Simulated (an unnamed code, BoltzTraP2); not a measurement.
# Carriers in ZnS (Wurtzite-2H)

How do electrons and holes move in ZnS (Wurtzite-2H)? Find the band edges, their curvature and the transport coefficients against doping.

Calculated with the unnamed code; DFT LDA, scalar-relativistic, plane waves, PAW.

The database entry behind the starting cell differs from later determinations by our own check (about 0.4 % short), so it need not match the best structure at ambient conditions.

## Step 1: Set-up

It takes space group P6_3mc (No. 186, hexagonal). The conventional cell has a = 3.811 Å, b = 3.811 Å, c = 6.234 Å, α = 90.00°, β = 90.00°, γ = 120.00°. Nearest to Zn lie 4 S at 2.31 to 2.40 Å. S has 4 Zn at 2.31 to 2.40 Å nearest. Farther neighbours and most contacts between anions are not listed.

## Step 2: A first look on a coarse mesh

A cheap first run: it tells metal from semiconductor and sets the mesh and the occupations of what follows.

Contents of input.yaml:

```yaml
crystal:
  lattice:
    - [3.811, 0.0, 0.0]
    - [-1.9055, 3.300423, 0.0]
    - [0.0, 0.0, 6.234]
  atoms:
    - { symbol: Zn, position: [0.333333, 0.666667, 0.0] }
    - { symbol: Zn, position: [0.666667, 0.333333, 0.5] }
    - { symbol: S, position: [0.333333, 0.666667, 0.385] }
    - { symbol: S, position: [0.666667, 0.333333, 0.885] }
kpoints:
  mp_grid: { grid: [6, 6, 4] }
hamiltonian:
  xc: lda
scf:
  occupations: { method: gaussian, width: 0.1 }
output:
  forces: true
  stress: true
  eigenvalues: true
```

Started as:

```sh
> dft run input.yaml --threads 2 --pin off --max-ram 5120MiB --backend cpu --events-out ev --progress --plain --runs-dir out
```

Numbers of over 12 decimals in the logs are rounded to 6 here.

The program printed:

```text
Warning: the atoms were moved onto the symmetric positions of the space group found under crystal.symmetry.tolerance 1.0e-5 (fractional; no operation is sought that the atoms, as they stand in a round, miss by more than twice it, and no atom is moved by as much as it), and the run uses the moved positions. Before a round's move an operation carried an atom to 3.81e-6 Å from where it should land, the largest such dist [...]
Engine: dft, x86_64-unknown-linux-gnu
Pseudopotentials: kind: paw
Pseudopotential: Zn, paw, valence charge 12, recommended cutoff 420 eV (normal), Zn.paw
Pseudopotential: S, paw, valence charge 6, recommended cutoff 420 eV (normal), S.paw
Functional definition: SPW92
  exchange = slater_x
  correlation = pw_c
Crystal: 4 atoms, lattice volume = 78.411 Å³
Basis set: ecut = 420 eV, 1521 PW (Γ)
Bands: 22, of which v1, the nominal top of the filled ones, is band 18 counted from 1 (17 counted from 0)
Symmetry: 12 space group operations
Space group: P63mc (ITA 186), of the structure as read, at distance tolerance 4.3e-5 Å
k-points: 21 of 144 (time reversal used)
Non-local potential: Zn, projectors of the file, l = 0: 2, l = 1: 2, l = 2: 3, l = 3: 1
Non-local potential: S, projectors of the file, l = 0: 2, l = 1: 2, l = 2: 2
PAW form: soft (Blöchl's): semilocal exchange-correlation on the pseudo side does not see the compensation charge
PAW frozen core: Zn, regenerated for the run's functional, and the local potential with it (the file was generated under x = pbe(κ = 0.804, μ = 0.219515), c = pbe(β = 0.066725))
PAW frozen core: S, regenerated for the run's functional, and the local potential with it (the file was generated under x = pbe(κ = 0.804, μ = 0.219515), c = pbe(β = 0.066725))
PAW one-centre angular grid: Zn, 590 points (default); XC on 64 Gauss nodes
PAW one-centre angular grid: S, 110 points (default); XC on 64 Gauss nodes
Initial density: superposition of atomic densities (neutral atoms: chi_scale 0, normalization atom), corrected by the library's trained network
Initial wavefunctions: pseudopotential atomic-orbital guess
Functional: x = slater, c = lda
SCF iter   1: F=—  HF=-8234.799437 eV  |F-HF|=—  |Δ(HF+E_count)|=         —  Δρ=6.98e-3  dr2=3.50e-2  ethr=1.77e-3  ⟨swp⟩=5.5  Hψ=2157  notcnv=0
preconditioner: auto → Resta (q_TF=auto, 2.396 Å⁻¹)  ε∞=6.7  [insulator: Δε(μ)=1.921 eV  Ē_g=10.571 eV  σ=0.100 eV  W_gap=1.00  n_scr=22 (ndim 8)  ℏωp=25.2 eV  f_vac=0.040  D(μ)=0.00/eV (n_scr^D=0)  ε∞_Penn≈6.7]
SCF iter   2: F=—  HF=-8234.790855 eV  |F-HF|=—  |Δ(HF+E_count)|=   8.58e-3  Δρ=3.19e-3  dr2=8.87e-3  ethr=9.74e-5  ⟨swp⟩=2.0  Hψ=979  notcnv=0
SCF iter   3: F=—  HF=-8234.789053 eV  |F-HF|=—  |Δ(HF+E_count)|=   1.80e-3  Δρ=2.16e-3  dr2=1.87e-3  ethr=2.46e-5  ⟨swp⟩=2.0  Hψ=791  notcnv=0
SCF iter   4: F=—  HF=-8234.788061 eV  |F-HF|=—  |Δ(HF+E_count)|=   9.92e-4  Δρ=4.50e-4  dr2=1.20e-4  ethr=5.19e-6  ⟨swp⟩=2.0  Hψ=748  notcnv=0
SCF iter   5: F=—  HF=-8234.788059 eV  |F-HF|=—  |Δ(HF+E_count)|=   2.19e-6  Δρ=8.23e-5  dr2=8.93e-6  ethr=3.33e-7  ⟨swp⟩=3.0  Hψ=842  notcnv=0
SCF iter   6: F=—  HF=-8234.788063 eV  |F-HF|=—  |Δ(HF+E_count)|=   3.90e-6  Δρ=3.72e-5  dr2=1.01e-6  ethr=2.48e-8  ⟨swp⟩=3.0  Hψ=839  notcnv=0
SCF iter   7: F=-8234.788063 eV  HF=-8234.788063 eV  |F-HF|=7.91e-9  |Δ(HF+E_count)|=   1.81e-7  Δρ=4.78e-6  dr2=2.04e-8  ethr=2.78e-10  ⟨swp⟩=2.9  Hψ=1979  notcnv=0
SCF 1 converged in 7 iterations: F = -8234.788063 eV  dr2 = 2.04e-8
  greatest PAW one-centre occupation: 0.984 electrons in one spin orbital (limit 2), on the Zn atom at site 1 (counted from 0), in its partial waves of l = 2
SCF converged after 7 iterations
Free energy (F): -8234.788063 eV
Harris-Foulkes:  -8234.788063 eV  (|F-HF|=7.91e-9)
Internal energy: -8234.788063 eV  (E = F + TS)
E sigma→0 (E₀):  -8234.788063 eV
Fermi energy:    6.584917 eV
--- Per-component energies (eV) ---
  E_band       = -1.408628
  E_kinetic    = 477.701499
  E_local      = -4091.289737  (includes V_loc(G=0)·N_el)
  E_nonlocal   = 1292.747007
  E_hartree    = 1704.916760
  E_xc         = -463.453659
  E_vxc        = -282.440956  (∫ρ·V_xc dr)
  E_paw        = -4650.666494  (= ΣΔE_a)
  E_vpaw       = -807.961754  (= ΣTr[D̂ρ^β])
  E_aug_tail   = -0.000746  (compensation charges beyond the density's cutoff)
  E_ewald      = -2508.163372
  E_core_change = 3.420678  (= ΣΔE_core)
  E_smearing   = -0.000000  (= −TS)
  E_closure    = -0.000000  (closes the sum)
  Σ components = -8234.788063   (vs F -8234.788063, Δ=0.00e0)
--- Forces (eV/Å), atoms counted from 1 ---
  atom   1  Zn     0.00000000    -0.00000000     0.29606646
  atom   2  Zn    -0.00000000     0.00000000     0.29606646
  atom   3  S      0.00000000    -0.00000000    -0.29605656
  atom   4  S      0.00000000     0.00000000    -0.29605656
  max |Σ_I F_I| component: 1.98e-5 eV/Å
--- Stress (GPa, compression-positive) ---
       -3.374518       0.000000       0.000000
        0.000000      -3.374518       0.000000
       -0.000000       0.000000      -4.923963
  P = ⅓ Tr σ = -3.8910 GPa (-38.910 kbar)
--- Band table (eV; the first three rows and the last of 21) ---
  k-point 0: bands = [... 14 lower, 4.7152, 5.5744, 5.5744, 5.5906, 7.5789, 8.3627, 11.7084, 11.7084]
  k-point 1: bands = [... 14 lower, 4.8319, 4.8319, 5.4384, 5.4384, 8.4953, 8.5273, 11.6586, 11.8000]
  k-point 2: bands = [... 14 lower, 5.1256, 5.1256, 5.1256, 5.1256, 8.8787, 8.8787, 12.1481, 12.1481]
  k-point 20: bands = [... 14 lower, 2.4087, 2.4087, 4.3225, 4.3225, 9.9359, 9.9359, 11.8494, 11.8494]
```

The job ended after 2.6 s (2 threads of Intel Xeon at 2.60GHz (Ice Lake), shared host; peak memory 0.36 GiB).

This step gave:

```
free energy                         : -8234.7881 eV
pressure                            : -3.891 GPa
energy per atom                     : -2058.6970 eV
volume per atom                     : 19.60 Å³
VBM k                               : 0, 0, 0
CBM k                               : 0, 0, 0
gap on the ground-state mesh        : 1.988 eV
direct gap on the ground-state mesh : 1.988 eV
```

Force by atom:

```tsv
atom	x (eV/Å)	y (eV/Å)	z (eV/Å)	size
Zn1	0.000	0.000	0.296	0.296
Zn2	0.000	0.000	0.296	0.296
S3	0.000	0.000	-0.296	0.296
S4	0.000	0.000	-0.296	0.296
```

The cell starts stretched (-3.9 GPa), and the mesh shows a gap of 1.99 eV.

## Step 3: Relaxation

Gaps and masses hang on the geometry, which is therefore relaxed at this level first.

input.yaml, the sections that differ from step 2:

```yaml
kpoints:
  mp_grid: { grid: [9, 9, 6] }
scf:
  occupations: { method: gaussian, width: 0.02 }
output:
  forces: true
  stress: true
  eigenvalues: true
  write_density: true
  write_potential: true
  elf: true
  volumetric_format: npy
relax:
  adjacent_minimum: "off"
  f_tol: 0.005
  max_steps: 80
  cell: { stress_tol: 0.05 }
# crystal, hamiltonian: as in step 2
```

The program printed:

```text
[...]
Crystal: 4 atoms, lattice volume = 78.411 Å³
Basis set: ecut = 420 eV, 1521 PW (Γ)
Bands: 22, of which v1, the nominal top of the filled ones, is band 18 counted from 1 (17 counted from 0)
Symmetry: 12 space group operations
[...]
k-points: 48 of 486 (time reversal used)
[...]
SCF iter   1: F=—  HF=-8234.803676 eV  |F-HF|=—  |Δ(HF+E_count)|=         —  Δρ=7.05e-3  dr2=3.60e-2  ethr=1.77e-3  ⟨swp⟩=6.2  Hψ=5191  notcnv=0
[...]
SCF iter   7: F=-8234.792045 eV  HF=-8234.792045 eV  |F-HF|=7.90e-9  |Δ(HF+E_count)|=   1.91e-7  Δρ=4.89e-6  dr2=2.16e-8  ethr=2.78e-10  ⟨swp⟩=6.0  Hψ=7360  notcnv=0
SCF 1 converged in 7 iterations: F = -8234.792045 eV  dr2 = 2.16e-8
[...]
relax step   1: F+E_penalty+E_count = -8234.79204521 eV  Δ(F+E_penalty+E_count) = +0.000e0 eV  max|allowed force component| = 2.946e-1 eV/Å  Δτ_max = 0.0000 Å  P = -3.902 GPa  Ω = 78.411 Å³  (7 SCF iters, dr2 threshold 1.00e-7 eV, accepted)
Crystal: 4 atoms, lattice volume = 75.962 Å³
Basis set: ecut = 420 eV, 1509 PW (Γ)
[...]
iter 1 solved again at ethr=6.27e-6 eV; its pass at ethr=3.10e-3 eV (dr2=2.26e-3 eV) is discarded
[...]
SCF iter   6: F=-8234.847688 eV  HF=-8234.847688 eV  |F-HF|=4.05e-8  |Δ(HF+E_count)|=   4.67e-7  Δρ=9.03e-6  dr2=5.98e-8  ethr=1.11e-9  ⟨swp⟩=9.2  Hψ=8229  notcnv=0
SCF 2 converged in 6 iterations: F = -8234.847688 eV  dr2 = 5.98e-8
relax step   2: F+E_penalty+E_count = -8234.84768777 eV  Δ(F+E_penalty+E_count) = -5.564e-2 eV  max|allowed force component| = 2.291e-1 eV/Å  Δτ_max = 0.0119 Å  P = -1.666 GPa  Ω = 75.962 Å³  energy of the carried Pulay correction = +7.440e-4 eV  (6 SCF iters, dr2 threshold 4.00e-7 eV, accepted)
Crystal: 4 atoms, lattice volume = 73.928 Å³
Basis set: ecut = 420 eV, 1449 PW (Γ)
[...]
SCF iter   6: F=-8234.866469 eV  HF=-8234.866469 eV  |F-HF|=3.56e-8  |Δ(HF+E_count)|=   3.21e-7  Δρ=9.41e-6  dr2=7.16e-8  ethr=1.11e-9  ⟨swp⟩=9.2  Hψ=8273  notcnv=0
SCF 3 converged in 6 iterations: F = -8234.866469 eV  dr2 = 7.16e-8
[...]
relax step   3: F+E_penalty+E_count = -8234.86646871 eV  Δ(F+E_penalty+E_count) = -1.878e-2 eV  max|allowed force component| = 7.510e-3 eV/Å  Δτ_max = 0.0208 Å  P = +0.497 GPa  Ω = 73.928 Å³  energy of the carried Pulay correction = +1.380e-3 eV  (6 SCF iters, dr2 threshold 4.00e-7 eV, accepted)
[...]
relax step   4: F+E_penalty+E_count = -8234.86710458 eV  Δ(F+E_penalty+E_count) = -6.359e-4 eV  max|allowed force component| = 2.485e-3 eV/Å  Δτ_max = 0.0027 Å  P = -0.020 GPa  Ω = 74.358 Å³  energy of the carried Pulay correction = +1.244e-3 eV  (5 SCF iters, dr2 threshold 4.00e-7 eV, accepted)
[...]
relax step   5: F+E_penalty+E_count = -8234.86712043 eV  Δ(F+E_penalty+E_count) = -1.586e-5 eV  max|allowed force component| = 1.850e-4 eV/Å  Δτ_max = 0.0006 Å  P = -0.001 GPa  Ω = 74.344 Å³  energy of the carried Pulay correction = +1.249e-3 eV  (4 SCF iters, dr2 threshold 9.72e-9 eV, accepted)
[...]
SCF iter   6: F=-8234.865886 eV  HF=-8234.865886 eV  |F-HF|=7.28e-12  |Δ(HF+E_count)|=  4.91e-11  Δρ=1.79e-7  dr2=1.54e-11  ethr=1.00e-12  ⟨swp⟩=6.0  Hψ=5222  notcnv=0
SCF 6 converged in 6 iterations: F = -8234.865886 eV  dr2 = 1.54e-11
relax step   6: F+E_penalty+E_count = -8234.86588580 eV  Δ(F+E_penalty+E_count) = +1.235e-3 eV  max|allowed force component| = 1.495e-4 eV/Å  Δτ_max = 0.0000 Å  P = -0.002 GPa  Ω = 74.344 Å³  stress off target by 2.45e-3 GPa  SCF on the basis re-selected at this cell (its energy is not comparable with the rows above)  (6 SCF iters)
basis re-selected at this cell: Δ(F+E_penalty+E_count) = +1.235e-3 eV, ΔP = -0.001 GPa vs the last step (what re-selecting the basis moved, of the pressure what is left beyond the Pulay correction that the steps carried, after the strain that the cell walked since its last selection, with what the two solves' SCF thresholds leave and, on support functions, any second-order correction that the steps lacked; it is no measure of the basis error at this ecutwfc). The dense FFT grid was sized anew with the basis: this SCF ran on 25×25×45 points, the steps before it on 27×27×45, so part of this shift can come from that change (see relax.cell in the input reference). [rest of the remark cut]
SCF converged after 6 iterations
Free energy (F): -8234.865886 eV
[...]
Internal energy: -8234.865886 eV  (E = F + TS)
E sigma→0 (E₀):  -8234.865886 eV
Fermi energy:    7.427426 eV
[...]
--- Forces (eV/Å), atoms counted from 1 ---
  atom   1  Zn     0.00000000    -0.00000000    -0.00014931
  atom   2  Zn     0.00000000     0.00000000    -0.00014931
  atom   3  S      0.00000000    -0.00000000     0.00014961
  atom   4  S      0.00000000     0.00000000     0.00014961
  max |Σ_I F_I| component: 5.86e-7 eV/Å
--- Stress (GPa, compression-positive) ---
       -0.002455       0.000000       0.000000
        0.000000      -0.002455       0.000000
        0.000000       0.000000      -0.001152
  P = ⅓ Tr σ = -0.0020 GPa (-0.020 kbar)
--- Band table (eV; the first three rows and the last of 48) ---
  k-point 0: bands = [... 14 lower, 5.3425, 6.2282, 6.3315, 6.3315, 8.5232, 9.3251, 12.4227, 12.4227]
  k-point 1: bands = [... 14 lower, 5.4029, 5.6034, 6.2582, 6.2582, 9.0577, 9.3964, 12.4645, 12.4645]
  k-point 2: bands = [... 14 lower, 5.5715, 5.5715, 6.0640, 6.0640, 9.5954, 9.7492, 12.4018, 12.6148]
  k-point 47: bands = [... 14 lower, 2.9480, 2.9480, 4.8225, 4.8225, 10.6909, 10.6909, 12.4158, 12.4158]
--- Relaxed structure (5 steps of the walk, 5 accepted, 1 SCFs on fresh bases) ---
  F+E_penalty+E_count = -8234.86588580 eV   max|allowed force component| = 1.495e-4 eV/Å   (the final SCF, on the basis selected at the relaxed cell)
  cell:  # Å, volume = 74.3437 Å³
    - [3.738240, 0.0, 0]
    - [-1.869120, 3.237411, 0]
    - [0, 0.0, 6.142977]
  atoms:
    - { symbol: Zn, position: [0.333333, 0.666667, 0.00559094] }
    - { symbol: Zn, position: [0.666667, 0.333333, 0.505591] }
    - { symbol: S, position: [0.333333, 0.666667, 0.379409] }
    - { symbol: S, position: [0.666667, 0.333333, 0.879409] }
```

Elapsed: 19 s, on 2 threads; peak memory 0.43 GiB.

Step by step:

```tsv
step	energy less that of the first step (eV)	largest force component (eV/Å)	pressure (GPa)	volume (Å³)
1	0.0000	0.2946	-3.90	78.41
2	-0.0556	0.2291	-1.67	75.96
3	-0.0744	0.0075	0.50	73.93
4	-0.0751	0.0025	-0.02	74.36
5	-0.0751	0.0002	0.00	74.34
6*	-0.0738	0.0001	0.00	74.34
```

Relaxation steps marked * repeat the geometry before them on a plane-wave basis chosen anew for their cell, so energy and pressure can jump there.

The run keeps the 12 symmetry operations that it works with, so distortions that break them were not tested.

```tsv
conventional cell, symmetrised	before	after	change
a (Å)	3.811	3.738	-1.9 %
b (Å)	3.811	3.738	-1.9 %
c (Å)	6.234	6.143	-1.5 %
volume (Å³/atom)	19.60	18.59	-5.2 %
```

The atoms that moved most (Å, as changes of fractional coordinates times the final cell):

```tsv
atom	dx	dy	dz	length
S3	0.000	0.000	-0.034	0.034
Zn1	0.000	0.000	0.034	0.034
Zn2	0.000	0.000	0.034	0.034
S4	0.000	0.000	-0.034	0.034
```

Numbers from this step:

```yaml
free_energy: -8234.8659 eV
pressure: -0.002021 GPa
energy_per_atom: -2058.7165 eV
volume_per_atom: 18.59 Å³
gap_on_the_ground_state_mesh: 2.192 eV
direct_gap_on_the_ground_state_mesh: 2.192 eV
```

Valence density in the ac plane at fractional y = 0.333, with atoms of Zn and S within 0.2 Å of it. It is the smooth field of the valence electrons, not physical close to the nuclei.

Values in e/Å³, 23 rows by 14 columns, each cell a mean:
```
 0  0  0  0  0  0  1  1  1  1  1  1  1  0
 0  0  0  0  0  0  1  1  1  1  1  1  1  1
 0  0  0  0  0  0  1  1  1  0  0  1  1  1
 0  0  0  0  0  0  1  1  1  1  1  1  1  0
 0  0  0  0  0  0  0  1  1  1  1  1  1  0
 0  0  0  0  0  0  0  1  1  1  1  1  0  0
 0  0  0  0  0  0  0  0  0  1  1  0  0  0
 0  0  0  0  0  0  0  0  0  1  1  0  0  0
 0  0  0  0  0  0  0  1  1  2  1  1  0  0
 0  0  0  0  0  0  0  1  5  9  7  2  1  0
 0  0  0  0  0  0  1  2 13 29 20  4  1  0
 0  0  0  0  0  0  1  2 13 29 21  4  1  0
 0  0  0  0  0  0  0  1  4  8  6  2  1  0
 0  0  0  0  0  0  0  1  1  2  1  1  0  0
 0  0  0  0  0  0  0  0  0  0  0  0  0  0
 0  0  0  0  0  0  0  0  0  0  0  0  0  0
 0  0  0  0  0  0  0  0  0  0  0  0  0  0
 0  0  0  0  0  0  0  0  0  0  0  0  0  0
 0  0  0  0  0  0  0  0  0  0  0  0  0  0
 0  0  0  0  0  0  0  0  0  0  0  0  0  0
 0  0  0  0  0  0  0  0  0  0  0  0  0  0
 0  0  0  0  0  0  0  0  0  0  0  0  0  0
 0  0  0  0  0  0  0  1  1  1  1  1  0  0
```
Columns run along a (3.7 Å), rows up along c (6.1 Å). Atoms in or near the plane, at fractional coordinates: Zn at (0.67, 0.51), S at (0.67, 0.88).

Electrostatic potential energy in the ac plane at fractional y = 0.333, with atoms of Zn and S within 0.2 Å of it. With pseudopotentials it is smooth inside the atoms' cores, unlike the true potential.

Ten even steps from '0' (-33 eV) to '9' (11 eV), each cell a mean:
```
98888874100268
99999862010048
99999851121037
99999862010158
99999985201378
99999997655789
99999998888899
99999998767899
99999986323579
99999963100258
99999852000147
99999852000147
99899863100258
98889986323578
98889998767899
99999999999999
99999999999999
99999999999999
99999999999999
99999999999999
99999999999999
98889999888899
98888987545789
```
Columns run along a (3.7 Å; values clipped at the 3rd and 97th percentile), rows up along c (6.1 Å). Atoms in or near the plane, at fractional coordinates: Zn at (0.67, 0.51), S at (0.67, 0.88).

ELF in the ac plane at fractional y = 0.333, with atoms of Zn and S within 0.2 Å of it. It is the smooth field of the valence electrons, not physical close to the nuclei.

Ten even steps from '0' (0.00) to '9' (0.88), each cell a mean:
```
42123699867998
52124799513899
62124898301699
52114798534798
41013689988997
31002479999986
10001246677653
10000122333322
11111112111121
22222221000121
34443221000012
46665320000012
67876421000122
68887522111123
67777532222224
67776532111124
45665321111112
23443210000001
12221100000000
11111111111111
11111224555432
21112357788764
22122479989986
```
Columns run along a (3.7 Å), rows up along c (6.1 Å). Atoms in or near the plane, at fractional coordinates: Zn at (0.67, 0.51), S at (0.67, 0.88).

## Step 4: Tighter thresholds

The runs that follow take small differences, which need a base closer to rest than an ordinary relaxation gives.

Contents of input.yaml:

```yaml
crystal:
  lattice:
    - [3.7382399575, 0.0, 0.0]
    - [-1.8691199787, 3.2374107686, 0.0]
    - [0.0, 0.0, 6.1429774421]
  atoms:
    - { symbol: Zn, position: [0.3333333333, 0.6666666667, 0.0055909363] }
    - { symbol: Zn, position: [0.6666666667, 0.3333333333, 0.5055909363] }
    - { symbol: S, position: [0.3333333333, 0.6666666667, 0.3794090637] }
    - { symbol: S, position: [0.6666666667, 0.3333333333, 0.8794090637] }
kpoints:
  mp_grid: { grid: [9, 9, 6] }
hamiltonian:
  xc: lda
scf:
  occupations: { method: fixed }
output:
  forces: true
  stress: true
  eigenvalues: true
relax:
  adjacent_minimum: "off"
  f_tol: 0.001
  max_steps: 60
  cell: { stress_tol: 0.01 }
```

The program printed:

```text
[...]
Crystal: 4 atoms, lattice volume = 74.344 Å³
Basis set: ecut = 420 eV, 1449 PW (Γ)
Bands: 22, of which v1, the nominal top of the filled ones, is band 18 counted from 1 (17 counted from 0)
Symmetry: 12 space group operations
[...]
k-points: 48 of 486 (time reversal used)
[...]
cell:  # Å, volume = 74.3437 Å³
    - [3.738240, -2.886748588812264e-11, 0.0]
    - [-1.869120, 3.237411, 0.0]
    - [0.0, 0.0, 6.1429774421]
  atoms:
    - { symbol: Zn, position: [0.333333, 0.666667, 0.0055909363] }
    - { symbol: Zn, position: [0.666667, 0.333333, 0.505591] }
    - { symbol: S, position: [0.333333, 0.666667, 0.379409] }
    - { symbol: S, position: [0.666667, 0.333333, 0.8794090637] }
[key lines of the parts left out:]
SCF converged after 7 iterations
Free energy (F): -8234.865886 eV
Fermi energy:    6.331521 eV
P = ⅓ Tr σ = -0.0020 GPa (-0.020 kbar)
```

It took 6.5 s on 2 threads; peak memory 0.41 GiB; 13 s of CPU time.

Little changed from the start: no atom moved by 0.005 Å and no cell edge by 0.1 %.

This step gave:

```yaml
pressure: -0.002019 GPa
```

[end of part 1 of 3]

[Launcher and loader lines and one remark on files are left out of these logs.]

[Logs are printed without paths, hosts, clocks, repeated set-up lines and the standing remarks that a program may print on its own settings, such as how far it seeks lower states.]

[Hosts, paths, dates, database ids (printed as entryN), source tags and the programs' standing remarks are cut or masked in the printed files.]
